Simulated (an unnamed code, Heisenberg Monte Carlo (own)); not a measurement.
# EuSe: checking a spin model with pencil and paper

Given the computed couplings of EuSe, work out by hand what they imply, and check the program's own numbers.

Main program and level: unnamed code; PBEsol with U = 6 eV on Eu f; plane-wave spin-polarised DFT, collinear, default PAW files, exchange couplings from one run's states.

In doubt: couplings from runs with rigid moments are approximate, which bears on exchange couplings and what follows from them.

## 1. Set-up

The structure is cubic, space group Fm-3m (No. 225). Conventional cell: a = 6.191 Å, b = 6.191 Å, c = 6.191 Å, α = 90.00°, β = 90.00°, γ = 90.00°. Nearest to Eu lie 6 Se at 3.10 Å. Nearest to Se lie 6 Eu at 3.10 Å. Farther neighbours and most contacts between anions are not listed.

## 2. The couplings

File input.yaml:

```yaml
crystal:
  lattice:
    - [0.0, 3.0955, 3.0955]
    - [3.0955, 0.0, 3.0955]
    - [3.0955, 3.0955, 0.0]
  atoms:
    - { symbol: Eu, position: [0.0, 0.0, 0.0], spin: 6.9 }
    - { symbol: Se, position: [0.5, 0.5, 0.5] }
magnetization:
  spin_polarized: true
kpoints:
  mp_grid: { grid: [8, 8, 8] }
  band_path:
    path:
      - [0.0, 0.0, 0.0]
      - [0.5, 0.0, 0.5]
      - [0.625, 0.25, 0.625]
      - [0.375, 0.375, 0.75]
      - [0.0, 0.0, 0.0]
      - [0.5, 0.5, 0.5]
      - [0.5, 0.25, 0.75]
    npoints: 11
hamiltonian:
  xc: pbesol
  hubbard: { sites: [{ species: Eu, l: f, u_eff: 6.0 }] }
scf:
  occupations: { method: fermi_dirac, width: 0.05 }
  lower_state_search: "off"
output:
  write_bands: true
  eigenstates:
    nscf_kmesh: { grid: [10, 10, 10] }
    top_band: c51
    exchange_couplings: { magnetic: [{ species: Eu }] }
checkpoint:
  read: ground.run
```

On the command line:

```
$ dft run input.yaml --threads 4 --pin off --max-ram 8192MiB --backend cpu --events-out ev --progress --plain --runs-dir out
```

Numbers of over 12 decimals in the logs are rounded to 6 here.

Output:

```text
[...]
k-point 0 ↑: bands = [... 13 lower, 7.7680, 7.9341, 7.9341, 7.9341, 9.1399, 9.1399, 9.1399, 10.9272, ... 3 higher]
  k-point 1 ↑: bands = [... 13 lower, 7.7791, 7.9152, 7.9152, 7.9348, 8.5949, 8.8274, 8.8274, 11.4340, ... 3 higher]
  k-point 2 ↑: bands = [... 13 lower, 7.8017, 7.8725, 7.8725, 7.9364, 8.1313, 8.3204, 8.3204, 11.7762, ... 3 higher]
  k-point 28 ↓: bands = [... 13 lower, 12.8387, 12.8387, 14.3922, 15.0719, 16.0865, 18.1363, 18.1363, 18.2904, ... 3 higher]
Occupation matrices written to <dir>
[key lines of the parts left out:]
SCF converged after 2 iterations
Magnetization: 7.0000 μB (20.0000 up, 13.0000 down)
Free energy (F): -14092.479254 eV
Fermi energy:    9.480064 eV
```

It took 2 min on 4 threads of Arm Neoverse V1, shared host; peak memory 3 GiB; 7.5 min of CPU time.

This run about the ferromagnetic state, at constrained moments, gave the couplings below. The convention is E = −Σ J_ij e_i·e_j over ordered pairs of unit vectors, so every pair counts twice and J > 0 favours parallel moments. The Eu atoms that carry the moments see the same couplings, so one of them stands for all; s is +1 for neighbours whose moment is parallel in this state and −1 for opposed ones.

```tsv
distance (Å)	neighbours z	s	J (meV)
4.38	12	+1	0.331
6.19	6	+1	-0.201
7.58	24	+1	0.00115
```

Shells beyond 7.58 Å are left out: from this cut on the running sum stays, over the next shells, within 2.5 % of the sum out to 10.7 Å, so closeness to the program's value is partly built in; the exercise shows the formula.

## 3. Mean-field temperature

In mean field each spin sees h = 2 J₀ m along its own direction, with J₀ = Σ z s J (the 2 comes from counting each pair twice). For classical unit spins m = coth x − 1/x with x = h/k_BT, which is x/3 for small x, so order sets in at k_BT = 2 J₀/3.

| distance (Å) | z × s × J | term (meV) | running J₀ (meV) | 2 J₀/3k_B (K) |
| --- | --- | --- | --- | --- |
| 4.38 | 12 × (+1) × (0.331) | 3.97 | 3.97 | 30.7 |
| 6.19 | 6 × (+1) × (-0.201) | -1.21 | 2.77 | 21.4 |
| 7.58 | 24 × (+1) × (0.00115) | 0.0276 | 2.79 | 21.6 |

With k_B = 0.08617 meV/K: T = 2 × 2.794 / (3 × 0.08617) = 21.6 K. The program, summing all shells, gives 21.7 K.

## 4. A magnon energy

A small precession e_i ∝ exp(iq·R_i) about the ferromagnet obeys ħω(q) = (2g/μ)[J(0) − J(q)], without damping, with g = 2, μ = 6.998 the moment in Bohr magnetons that a rotation carries, and J(q) = Σ J cos(q·R). At the point X, q = (0.500, 0.000, 0.500) in fractions of the reciprocal vectors:

| distance (Å) | z | Σ cos(q·R) | (z − Σ cos) × J (meV) |
| --- | --- | --- | --- |
| 4.38 | 12 | -4.00 | 5.30 |
| 6.19 | 6 | 6.00 | 0 |
| 7.58 | 24 | -8.00 | 0.0368 |

The sum is 5.33 meV, so ħω = 4 × 5.333 / 6.998 = 3.05 meV. The program's branch has 3.04 meV there.

## 5. A check against total energies

The energy of a collinear order is −Σ z s J a spin, with the signs s of that order. Summed by program over every pair out to 10.7 Å, against the free energies of self-consistent runs at a smearing of 0.05 eV (meV a magnetic atom, above «ferro +»; q in fractions of the reciprocal vectors of the smallest cell):

| typed order | from the couplings | self-consistent | largest moment (μB) |
| --- | --- | --- | --- |
| antiferro q=(0,0,1/2) +− | 1.57 | 1.05 | 6.90 |
| antiferro q=(0,1/2,1/2) +− | 5.31 | 5.06 | 6.89 |

## 6. What came out

| Property | Result |
| --- | --- |
| J₀ from the table | 2.79 meV |
| mean-field temperature by hand | 21.6 K |
| mean-field temperature of the program | 21.7 K |
| magnon at X, by hand and by the program | 3.05 and 3.04 meV |

**Reading.** The table gives J₀ = 2.79 meV and a mean-field temperature of 21.6 K, 0.53 % from the program's value. Summed by distance, the neighbours at 4.38 Å support the order most, with 3.97 meV. The negative terms, 1 of 3, work against the order and lower J₀ by 1.21 meV together. The couplings miss the energies of the other orders by up to 50 %; leaving out the last 1 Å of pairs moves the sums by up to 0.0218 meV. Fluctuations lower the estimate: 12.6 K by Tyablikov, 14.2 K by Monte Carlo (own code), smoothed heat-capacity peak and 15.7 K by its susceptibility peak, against 21.7 K in mean field.

What this leaves open: In sibling runs with other settings (the Hubbard U, the kind of rotation, the functional and Hund's J; 1 of 6 at rigid moments) the mean-field temperature, where this order stays the lowest by its couplings, runs from 16.9 to 142 K; it is not, or not firmly, in 1 (U = 8.4 eV on Eu f). This exercise is set only for crystals whose listed pairs give the program's mean-field value within 4 %, so that agreement is no test of the method. Temperatures are for classical spins of fixed length. Couplings of f moments are uncertain: rigid ones can be several times the constrained ones, and both can miss. Leaving out the upper third of the empty bands moves the rigid couplings of this run by 21 % of the largest, so the sums are far from converged. The cell is a database entry; whether it is the phase that this substance takes at low temperature was not checked, so the results belong to this structure alone. The program's own search for lower states was off in the run that this rests on. The 4f shell is half filled, so it carries no orbital moment to first order.

[Logs and program files are shortened in this print: banners, set-up blocks, solver, clock and traceback lines can be left out without a mark of their own.]

[Logs are printed without paths, hosts, clocks, repeated set-up lines and the standing remarks that a program may print on its own settings, such as how far it seeks lower states.]

[Hosts, paths, dates, database ids (printed as entryN), source tags and the programs' standing remarks are cut or masked in the printed files.]

[Where a cell is said to come from a database of computed structures, the database is the Materials Project.]
